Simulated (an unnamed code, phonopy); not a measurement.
## MgS (Niningerite): free energy at 300 K against volume, fitted and tested on a withheld row

System: MgS (Niningerite), 1 Mg and 1 S in the cell, space group Fm-3m. From the study “MgS (Niningerite, Fm-3m): thermal expansion from first principles”.

Method: DFT PBEsol, scalar-relativistic, plane waves, PAW (unnamed code).

The table, with one value held back:

| volume (Å³/atom) | free energy at 300 K (meV/atom) |
| --- | --- |
| 17.397 | 4.41 |
| 17.66 | ? |
| 17.928 | 3.86 |
| 18.2 | 6.23 |
| 18.475 | 10.26 |

Q: Fit the rows given and predict the free energy at 300 K at volume = 17.66 Å³/atom.

**Law.** Energy against volume follows the Birch–Murnaghan form, which is a polynomial in the Eulerian strain: second order (which fixes B′ at 4), a parabola in t = (V/17.928)^(−2/3) − 1. In symbols, E = c0 + c1 t + c2 t², with free energy at 300 K in meV/atom.

**Fit.** Least squares on 4 rows gives c0 = 3.8626, c1 = -149.558 and c2 = 8721.39.

| volume (Å³/atom) | t | computed | fit | computed − fit |
| --- | --- | --- | --- | --- |
| 17.397 | 0.020246 | 4.41 | 4.410 | 0.000 |
| 17.928 | 0 | 3.86 | 3.863 | -0.003 |
| 18.2 | -0.0099884 | 6.23 | 6.227 | 0.003 |
| 18.475 | -0.019837 | 10.26 | 10.261 | -0.001 |

The slope vanishes at t = 0.008574, so the minimum lies at V = 17.928 × (1 + t)^(−3/2) = 17.7 Å³/atom. There B = V d²E/dV² = (4/9)(1 + t)² (d²E/dt²) / V = 71.4 GPa.

**Prediction.** At volume = 17.66 Å³/atom, t = 0.010092, so the law predicts 3.242 meV/atom. The computed value is 3.24 meV/atom, within one unit of its last digit of the prediction. The row lies between fitted rows, so this is an interpolation.

Wall times in the study that this comes from, which may hold more runs than are used here (unnamed code, PBEsol, MgS, 2 atoms), all on 4 threads of Intel Xeon Platinum 8488C (Sapphire Rapids), shared host:

| run | k-mesh | cutoff | q-mesh | runs | wall time |
| --- | --- | --- | --- | --- | --- |
| SCF | 6×6×6 | 420 eV | – | 1 | 1.4 s |
| cell relaxation | 8×8×8 | 420 eV | – | 2 | 0.6 to 2.1 s each |
| cell relaxation | 8×8×8 | 550 eV | – | 1 | 0.64 s |
| DFPT phonons and thermal expansion | 8×8×8 | 550 eV | 4×4×4 | 1 | 4.6 min |
| DFPT phonons and thermal expansion | 12×12×12 | 487.2 eV | 4×4×4 | 1 | 11 min |
| DFPT phonons and thermal expansion | 8×8×8 | 487.2 eV | 4×4×4 | 1 | 4.2 min |

[Hosts, paths, dates, database ids (printed as entryN), source tags and the programs' standing remarks are cut or masked in the printed files.]

[A step with changed settings may run another functional than the one named; its input shows which.]
